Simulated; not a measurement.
# Magnetic state of hypothetical MnTlO2 from several starts

A self-consistent run ends on one state, which hangs on the start. Several orders of hypothetical MnTlO2 are therefore started and their energies compared.

Program: an electronic-structure code. Level of theory: LDA with U = 4 eV on Mn d; plane-wave spin-polarised DFT, collinear, default PAW files, relaxation of atoms and cell. Results are calculated unless marked as measured.

## 1. Set-up

Symmetry: P-3m1, No. 164, trigonal system. Conventional cell: a = 3.611 Å, b = 3.611 Å, c = 6.983 Å, α = 90.00°, β = 90.00°, γ = 120.00°. Nearest to Mn lie 6 O at 2.45 Å. Nearest to Tl lie 6 O at 3.04 Å. Nearest to O lie 3 Mn at 2.45 Å. invented: TlCrTe2 (P-3m1) with Mn for Cr, O for Te. Farther neighbours and most contacts between anions are not listed.

Coordinates:

```cif
data_structure
_symmetry_space_group_name_H-M 'P-3m1'
_symmetry_Int_Tables_number 164
_cell_length_a 3.6106
_cell_length_b 3.6106
_cell_length_c 6.9834
_cell_angle_alpha 90.000
_cell_angle_beta 90.000
_cell_angle_gamma 120.000
_cell_volume 78.84
loop_
_atom_site_label
_atom_site_type_symbol
_atom_site_symmetry_multiplicity
_atom_site_Wyckoff_symbol
_atom_site_fract_x
_atom_site_fract_y
_atom_site_fract_z
_atom_site_occupancy
Mn1 Mn 1 b 0.00000 0.00000 0.50000 1
Tl1 Tl 1 a 0.00000 0.00000 0.00000 1
O1 O 2 d 0.66667 0.33333 0.68330 1
```

## 2. Coarse relaxation

Cell and atoms are relaxed together, until forces and stress fall under their thresholds.

Input file input.yaml:

```yaml
crystal:
  lattice:
    - [3.610625, 0.0, 0.0]
    - [-1.805312, 3.126893, 0.0]
    - [0.0, 0.0, 6.983358]
  atoms:
    - { symbol: Mn, position: [0.0, 0.0, 0.5], spin: 4.5 }
    - { symbol: Tl, position: [0.0, 0.0, 0.0] }
    - { symbol: O, position: [0.66666667, 0.33333333, 0.68330262] }
    - { symbol: O, position: [0.33333333, 0.66666667, 0.31669738] }
magnetization:
  spin_polarized: true
kpoints:
  mp_grid: { grid: [6, 6, 2] }
hamiltonian:
  xc: lda
  hubbard: { sites: [{ species: Mn, l: d, u_eff: 4.0 }] }
scf:
  occupations: { method: fermi_dirac, width: 0.1 }
  lower_state_search: "off"
relax:
  adjacent_minimum: "off"
  f_tol: 0.05
  max_steps: 40
  cell: { stress_tol: 0.5 }
```

Started as:

```bash
dft run input.yaml --threads 2 --pin off --max-ram 5120MiB --backend cpu --events-out ev --progress --plain --runs-dir out
```

Numbers of over 12 decimals in the logs are rounded to 6 here.

Log:

```text
Mn: projections on atomic orbitals take those of the free atom [Ne] 3s2 3p6 3d5 4s2, of charge +0.00 (hamiltonian.pseudopotentials.projection_atoms); the dataset's partial waves leave at most 9.0e-7 of an orbital's norm unspanned inside its sphere
Tl: projections on atomic orbitals take those of the free atom [Xe 4f14] 5d10 6s2 6p1, of charge +0.00 (hamiltonian.pseudopotentials.projection_atoms); the dataset's partial waves leave at most 3.0e-5 of an orbital's norm unspanned inside its sphere
O: projections on atomic orbitals take those of the free atom [He] 2s2 2p4, of charge +0.00 (hamiltonian.pseudopotentials.projection_atoms); the dataset's partial waves leave at most 1.9e-8 of an orbital's norm unspanned inside its sphere
Engine: dft, aarch64-unknown-linux-gnu
Pseudopotentials: kind: paw
Pseudopotential: Mn, paw, valence charge 15, recommended cutoff 420 eV (normal), Mn.paw
Pseudopotential: Tl, paw, valence charge 13, recommended cutoff 420 eV (normal), Tl.paw
Pseudopotential: O, paw, valence charge 6, recommended cutoff 420 eV (normal), O.paw
Functional definition: SPW92
  exchange = slater_x
  correlation = pw_c
Crystal: 4 atoms, lattice volume = 78.842 Å³
Basis set: ecut = 420 eV, 1535 PW (Γ)
Bands: 27, of which v1, the nominal top of the filled ones, is band 20 counted from 1 (19 counted from 0)
Symmetry: 12 space group operations
Space group: P-3m1 (ITA 164), of the structure as read, at distance tolerance 4.3e-5 Å
Magnetic group: BNS 164.85 (UNI 1315), of the structure as read, at distance tolerance 4.3e-5 Å
k-points: 14 of 72
Non-local potential: Mn, projectors of the file, l = 0: 3, l = 1: 2, l = 2: 3, l = 3: 1
Non-local potential: Tl, projectors of the file, l = 0: 2, l = 1: 2, l = 2: 2, l = 3: 1
Non-local potential: O, projectors of the file, l = 0: 2, l = 1: 2, l = 2: 1
PAW form: soft (Blöchl's): semilocal exchange-correlation on the pseudo side does not see the compensation charge
PAW frozen core: Mn, regenerated for the run's functional, and the local potential with it (the file was generated under x = pbe(κ = 0.804, μ = 0.219515), c = pbe(β = 0.066725))
PAW frozen core: Tl, regenerated for the run's functional, and the local potential with it (the file was generated under x = pbe(κ = 0.804, μ = 0.219515), c = pbe(β = 0.066725))
PAW frozen core: O, regenerated for the run's functional, and the local potential with it (the file was generated under x = pbe(κ = 0.804, μ = 0.219515), c = pbe(β = 0.066725))
PAW one-centre angular grid: Mn, 590 points (default); XC on 64 Gauss nodes
PAW one-centre angular grid: Tl, 590 points (default); XC on 64 Gauss nodes
PAW one-centre angular grid: O, 110 points (default); XC on 64 Gauss nodes
Initial density: superposition of atomic densities (chi_scale 0.1, normalization cell, long waves kept (reshape's long-wave potential 0.61 eV rms))
Starting moments: Σ|m| = 4.5 μB on 1 of 4 sites
Initial wavefunctions: pseudopotential atomic-orbital guess
Functional: x = slater, c = lda
SCF iter   1: F=—  HF=-16096.156364 eV  |F-HF|=—  |Δ(HF+E_count)|=         —  Δρ=9.55e-2 (↑9.55e-2 ↓7.94e-2)  dr2=2.56e1  dr2_m=1.11e-1  M=4.162 μB ∫|m|=4.474 μB  β_m=0.30  ethr=3.10e-3  ⟨swp⟩=5.4  Hψ=2830  notcnv=0
preconditioner: auto → Kerker (q_TF=auto, 2.437 Å⁻¹)  [metal: Δε(μ)=0.023 eV  Ē_g=10.762 eV  σ=0.100 eV  W_gap=0.06  n_scr=22 (ndim 8)  ℏωp=23.7 eV  f_vac=0.007  D(μ)=2.87/eV (n_scr^D=22)]
spin=Collinear: Kerker preconditioning applied to the charge; magnetization (m = ρ↑ − ρ↓) channel mixes plain (no charge-response kernel on spin).
SCF iter   2: F=—  HF=-16092.804844 eV  |F-HF|=—  |Δ(HF+E_count)|=    3.35e0  Δρ=2.53e-2 (↑2.49e-2 ↓2.53e-2)  dr2=8.38e-1  dr2_m=3.61e-1  M=4.054 μB ∫|m|=5.292 μB  β_m=0.30  ethr=3.10e-3  ⟨swp⟩=3.1  Hψ=1841  notcnv=0
Mixer restart at iter 2: flushing history
[...]
relax step   4: F+E_penalty+E_count = -16095.67123777 eV  Δ(F+E_penalty+E_count) = -4.066e-1 eV  max|allowed force component| = 6.583e-2 eV/Å  Δτ_max = 0.0614 Å  P = +0.558 GPa  Ω = 52.173 Å³  energy of the carried Pulay correction = +9.153e-2 eV  (9 SCF iters, dr2 threshold 4.00e-7 eV, accepted)
[...]
relax step   6: F+E_penalty+E_count = -16095.70299114 eV  Δ(F+E_penalty+E_count) = -3.461e-3 eV  max|allowed force component| = 9.756e-2 eV/Å  Δτ_max = 0.0218 Å  P = -0.762 GPa  Ω = 52.718 Å³  energy of the carried Pulay correction = +8.929e-2 eV  (8 SCF iters, dr2 threshold 4.00e-7 eV, accepted)
[...]
relax step   8: F+E_penalty+E_count = -16095.68545151 eV  Δ(F+E_penalty+E_count) = +1.952e-2 eV  max|allowed force component| = 1.263e-3 eV/Å  Δτ_max = 0.0000 Å  P = -0.680 GPa  Ω = 52.517 Å³  stress off target by 7.15e-1 GPa  SCF on the basis re-selected at this cell (its energy is not comparable with the rows above)  (7 SCF iters)
[...]
relax step  10: F+E_penalty+E_count = -16095.68622439 eV  Δ(F+E_penalty+E_count) = +1.168e-3 eV  max|allowed force component| = 1.798e-3 eV/Å  Δτ_max = 0.0000 Å  P = +0.016 GPa  Ω = 52.197 Å³  stress off target by 3.84e-2 GPa  SCF on the basis re-selected at this cell (its energy is not comparable with the rows above)  (6 SCF iters)
basis re-selected at this cell: Δ(F+E_penalty+E_count) = +1.168e-3 eV, ΔP = -0.028 GPa vs the last step (what re-selecting the basis moved, of the pressure what is left beyond the Pulay correction that the steps carried, after the strain that the cell walked since its last selection, with what the two solves' SCF thresholds leave and, on support functions, any second-order correction that the steps lacked; it is no m [...]
SCF converged after 6 iterations
Magnetization: 3.8331 μB (21.9165 up, 18.0835 down)
Absolute magnetization: 4.3027 μB (∫|ρ↑−ρ↓|, with the PAW one-centre terms)
Spin contamination: 0.2065 ħ² per cell (⟨S²⟩ above its minimum at these occupations)
Per-site moments (μB) at R_I (Å): [(3.469348, 0.831971), (0.028703, 1.182053), (-0.109442, 0.831971), (-0.109442, 0.831971)]
Free energy (F): -16095.686224 eV
Harris-Foulkes:  -16095.686224 eV  (|F-HF|=3.40e-10)
Internal energy: -16095.625356 eV  (E = F + TS)
E sigma→0 (E₀):  -16095.655790 eV
Entropy (-TS):   -0.060868 eV (-15.217 meV/atom)
Fermi energy:    11.893693 eV
--- Per-component energies (eV) ---
  E_band       = -241.167744
  E_kinetic    = 979.316576
  E_local      = -3924.609706  (includes V_loc(G=0)·N_el)
  E_nonlocal   = 671.125308
  E_hartree    = 1578.491042
  E_xc         = -485.990200
  E_vxc        = -473.663516  (∫ρ·V_xc dr)
  E_hubbard    = 1.757914  (on-site DFT+U / exact-exchange correction)
  E_vhub       = -6.673635  (the Hubbard potential's part of the band-sum identity)
  E_paw        = -11403.380755  (= ΣΔE_a)
  E_vpaw       = -643.650848  (= ΣTr[D̂ρ^β])
  E_aug_tail   = 0.004921  (compensation charges beyond the density's cutoff)
  E_ewald      = -3512.776690
  E_core_change = 0.436235  (= ΣΔE_core)
  E_smearing   = -0.060868  (= −TS)
  E_closure    = 0.000000  (closes the sum)
  Σ components = -16095.686224   (vs F -16095.686224, Δ=0.00e0)
--- Forces (eV/Å), atoms counted from 1 ---
  atom   1  Mn     0.00000000    -0.00000000     0.00000000
  atom   2  Tl     0.00000000    -0.00000000     0.00000000
  atom   3  O      0.00000000    -0.00000000     0.00179754
  atom   4  O      0.00000000     0.00000000    -0.00179754
  max |Σ_I F_I| component: 1.16e-18 eV/Å
--- Stress (GPa, compression-positive) ---
        0.038426      -0.000000      -0.000000
       -0.000000       0.038426       0.000000
       -0.000000       0.000000      -0.028113
  P = ⅓ Tr σ = 0.0162 GPa (0.162 kbar)
Occupation matrices written to <dir>
--- Relaxed structure (8 steps of the walk, 8 accepted, 2 SCFs on fresh bases) ---
  F+E_penalty+E_count = -16095.68622439 eV   max|allowed force component| = 1.798e-3 eV/Å   (the final SCF, on the basis selected at the relaxed cell)
  cell:  # Å, volume = 52.1972 Å³
    - [3.043095, -2.433002553065079e-7, 0]
    - [-1.521548, 2.635398, 0]
    - [0, 0, 6.508568]
  atoms:
    - { symbol: Mn, position: [0, 0, 0.500000] }
    - { symbol: Tl, position: [0, 0, 0] }
    - { symbol: O, position: [0.666667, 0.333333, 0.652183] }
    - { symbol: O, position: [0.333333, 0.666667, 0.347817] }
```

Run time: 20 s. Hardware: 2 threads of Arm Neoverse V1, shared host; peak memory 0.4 GiB; 38 s of CPU time.

Step by step:

```tsv
step	energy less that of the first step (eV)	largest force component (eV/Å)	pressure (GPa)	volume (Å³)
1	0.0000	1.1567	-19.48	78.84
2	-1.4372	0.9771	-17.99	68.24
3	-2.4844	0.5267	-11.85	59.20
4	-2.8910	0.0658	0.56	52.17
5	-2.9193	0.2288	2.23	51.89
6	-2.9228	0.0976	-0.76	52.72
7	-2.9247	0.0005	-0.04	52.52
8*	-2.9052	0.0013	-0.68	52.52
9	-2.9072	0.0018	0.04	52.20
10*	-2.9060	0.0018	0.02	52.20
```

Relaxation steps marked * repeat the geometry before them on a plane-wave basis chosen anew for their cell, so energy and pressure can jump there.

The run keeps the 12 symmetry operations that it works with, so distortions that break them were not tested.

```tsv
cell as run	before	after	change
a (Å)	3.611	3.043	-15.7 %
b (Å)	3.611	3.043	-15.7 %
c (Å)	6.983	6.509	-6.8 %
volume (Å³/atom)	19.71	13.05	-33.8 %
```

The atoms that moved most (Å, as changes of fractional coordinates times the final cell):

```tsv
atom	dx	dy	dz	length
O3	0.000	0.000	-0.203	0.203
O4	0.000	0.000	0.203	0.203
```

Final coordinates:

```xyz
4
Lattice="3.0431 0.0000 0.0000 -1.5215 2.6354 0.0000 0.0000 0.0000 6.5086" Properties=species:S:1:pos:R:3 pbc="T T T"
Mn    0.0000    0.0000    3.2543
Tl    0.0000    0.0000    0.0000
O     1.5215    0.8785    4.2448
O     0.0000    1.7569    2.2638
```

The relaxation ends with a largest force component of 0.0018 eV/Å and a pressure of 0.02 GPa.

## 3. Relaxation

This relaxation starts from the cell in which the run before ended, with a plane-wave basis chosen for that cell.

input.yaml, the sections that differ from step 2:

```yaml
crystal:
  lattice:
    - [3.04309545, -2.4e-07, 0.0]
    - [-1.52154751, 2.63539808, 0.0]
    - [0.0, 0.0, 6.50856779]
  atoms:
    - { symbol: Mn, position: [0.0, 0.0, 0.5], spin: 4.5 }
    - { symbol: Tl, position: [0.0, 0.0, 0.0] }
    - { symbol: O, position: [0.66666667, 0.33333333, 0.65218284] }
    - { symbol: O, position: [0.33333333, 0.66666667, 0.34781716] }
kpoints:
  mp_grid: { grid: [8, 8, 4] }
relax:
  adjacent_minimum: "off"
  f_tol: 0.01
  max_steps: 60
  cell: {}
# magnetization, hamiltonian, scf: as in step 2
```

Log:

```text
[...]
Crystal: 4 atoms, lattice volume = 52.197 Å³
Basis set: ecut = 420 eV, 993 PW (Γ)
Bands: 27, of which v1, the nominal top of the filled ones, is band 20 counted from 1 (19 counted from 0)
Symmetry: 12 space group operations
[...]
k-points: 35 of 256
[...]
Starting moments: Σ|m| = 4.5 μB on 1 of 4 sites
[...]
SCF iter   1: F=—  HF=-16097.800797 eV  |F-HF|=—  |Δ(HF+E_count)|=         —  Δρ=8.56e-2 (↑8.56e-2 ↓5.16e-2)  dr2=1.36e1  dr2_m=3.22e-1  M=3.319 μB ∫|m|=4.565 μB  β_m=0.30  ethr=3.10e-3  ⟨swp⟩=5.9  Hψ=7476  notcnv=0
[...]
SCF iter  12: F=-16095.673350 eV  HF=-16095.673351 eV  |F-HF|=2.40e-8  |Δ(HF+E_count)|=   3.93e-8  Δρ=4.29e-6 (↑4.29e-6 ↓2.46e-6)  dr2=3.57e-8  dr2_m=2.44e-9  M=3.836 μB ∫|m|=4.325 μB  ethr=2.50e-10  ⟨swp⟩=3.8  Hψ=5330  notcnv=0
SCF 1 converged in 12 iterations: F = -16095.673350 eV  dr2 = 3.57e-8
[...]
relax step   1: F+E_penalty+E_count = -16095.67335049 eV  Δ(F+E_penalty+E_count) = +0.000e0 eV  max|allowed force component| = 7.825e-2 eV/Å  Δτ_max = 0.0000 Å  P = +0.334 GPa  Ω = 52.197 Å³  (12 SCF iters, dr2 threshold 1.00e-7 eV, accepted)
[...]
relax step   2: F+E_penalty+E_count = -16095.67252230 eV  Δ(F+E_penalty+E_count) = +8.282e-4 eV  max|allowed force component| = 7.526e-3 eV/Å  Δτ_max = 0.0117 Å  P = -0.462 GPa  Ω = 52.644 Å³  energy of the carried Pulay correction = -1.814e-3 eV  (7 SCF iters, dr2 threshold 4.00e-7 eV, accepted)
[...]
relax step   4: F+E_penalty+E_count = -16095.67354819 eV  Δ(F+E_penalty+E_count) = -2.508e-5 eV  max|allowed force component| = 9.491e-3 eV/Å  Δτ_max = 0.0003 Å  P = -0.065 GPa  Ω = 52.454 Å³  energy of the carried Pulay correction = -1.044e-3 eV  (6 SCF iters, dr2 threshold 2.83e-8 eV, accepted)
[...]
relax step   6: F+E_penalty+E_count = -16095.67441744 eV  Δ(F+E_penalty+E_count) = -8.116e-4 eV  max|allowed force component| = 1.532e-3 eV/Å  Δτ_max = 0.0000 Å  P = +0.041 GPa  Ω = 52.444 Å³  stress off target by 4.54e-2 GPa  SCF on the basis re-selected at this cell (its energy is not comparable with the rows above)  (6 SCF iters)
basis re-selected at this cell: Δ(F+E_penalty+E_count) = -8.116e-4 eV, ΔP = +0.030 GPa vs the last step (what re-selecting the basis moved, of the pressure what is left beyond the Pulay correction that the steps carried, after the strain that the cell walked since its last selection, with what the two solves' SCF thresholds leave and, on support functions, any second-order correction that the steps lacked; it is no m [...]
SCF converged after 6 iterations
Magnetization: 3.8279 μB (21.9140 up, 18.0860 down)
Absolute magnetization: 4.3237 μB (∫|ρ↑−ρ↓|, with the PAW one-centre terms)
[...]
Per-site moments (μB) at R_I (Å): [(3.463390, 0.831408), (0.033582, 1.186386), (-0.115654, 0.831408), (-0.115654, 0.831408)]
Free energy (F): -16095.674417 eV
[...]
Internal energy: -16095.616206 eV  (E = F + TS)
E sigma→0 (E₀):  -16095.645312 eV
Entropy (-TS):   -0.058212 eV (-14.553 meV/atom)
Fermi energy:    11.788985 eV
[...]
--- Forces (eV/Å), atoms counted from 1 ---
  atom   1  Mn    -0.00000000     0.00000000     0.00000000
  atom   2  Tl    -0.00000000     0.00000000     0.00000000
  atom   3  O      0.00000000    -0.00000000     0.00153237
  atom   4  O      0.00000000     0.00000000    -0.00153237
  max |Σ_I F_I| component: 3.47e-18 eV/Å
--- Stress (GPa, compression-positive) ---
        0.039014      -0.000000       0.000000
       -0.000000       0.039014       0.000000
        0.000000       0.000000       0.045371
  P = ⅓ Tr σ = 0.0411 GPa (0.411 kbar)
Occupation matrices written to <dir>
--- Relaxed structure (5 steps of the walk, 5 accepted, 1 SCFs on fresh bases) ---
[...]
cell:  # Å, volume = 52.4435 Å³
    - [3.050427, -2.447185155093439e-7, 0]
    - [-1.525214, 2.641748, 0]
    - [0, 0, 6.507884]
  atoms:
    - { symbol: Mn, position: [0, 0, 0.500000] }
    - { symbol: Tl, position: [0, 0, -1.145242728713722e-19] }
    - { symbol: O, position: [0.666667, 0.333333, 0.650608] }
    - { symbol: O, position: [0.333333, 0.666667, 0.349392] }
```

Elapsed: 21 s, on 2 threads; peak memory 0.44 GiB; 39 s of CPU time.

The steps of the relaxation:

```tsv
step	energy less that of the first step (eV)	largest force component (eV/Å)	pressure (GPa)	volume (Å³)
1	0.0000	0.0783	0.33	52.20
2	0.0008	0.0075	-0.46	52.64
3	-0.0002	0.0112	-0.08	52.46
4	-0.0002	0.0095	-0.06	52.45
5	-0.0003	0.0015	0.01	52.44
6*	-0.0011	0.0015	0.04	52.44
```

Relaxation steps marked * repeat the geometry before them on a plane-wave basis chosen anew for their cell, so energy and pressure can jump there.

Forces are held to the 12 operations that the run works with; a distortion that breaks them can't arise in this run.

```tsv
conventional cell, symmetrised	before	after	change
a (Å)	3.043	3.050	+0.2 %
b (Å)	3.043	3.050	+0.2 %
c (Å)	6.509	6.508	-0.0 %
volume (Å³/atom)	13.05	13.11	+0.5 %
```

The atoms that moved most (Å, as changes of fractional coordinates times the final cell):

```tsv
atom	dx	dy	dz	length
O4	0.000	0.000	0.010	0.010
O3	0.000	0.000	-0.010	0.010
```

The relaxation ends with a largest force component of 0.0015 eV/Å and a pressure of 0.04 GPa.

(Part 1 of 2 ends here.)

[Logs and program files are shortened in this print: banners, set-up blocks, solver, clock and traceback lines can be left out without a mark of their own.]

[Logs are printed without paths, hosts, clocks, repeated set-up lines and the standing remarks that a program may print on its own settings, such as how far it seeks lower states.]

[Hosts, paths, dates, database ids (printed as entryN), source tags and the programs' standing remarks are cut or masked in the printed files.]

[Where a cell is said to come from a database of computed structures, the database is the Materials Project.]
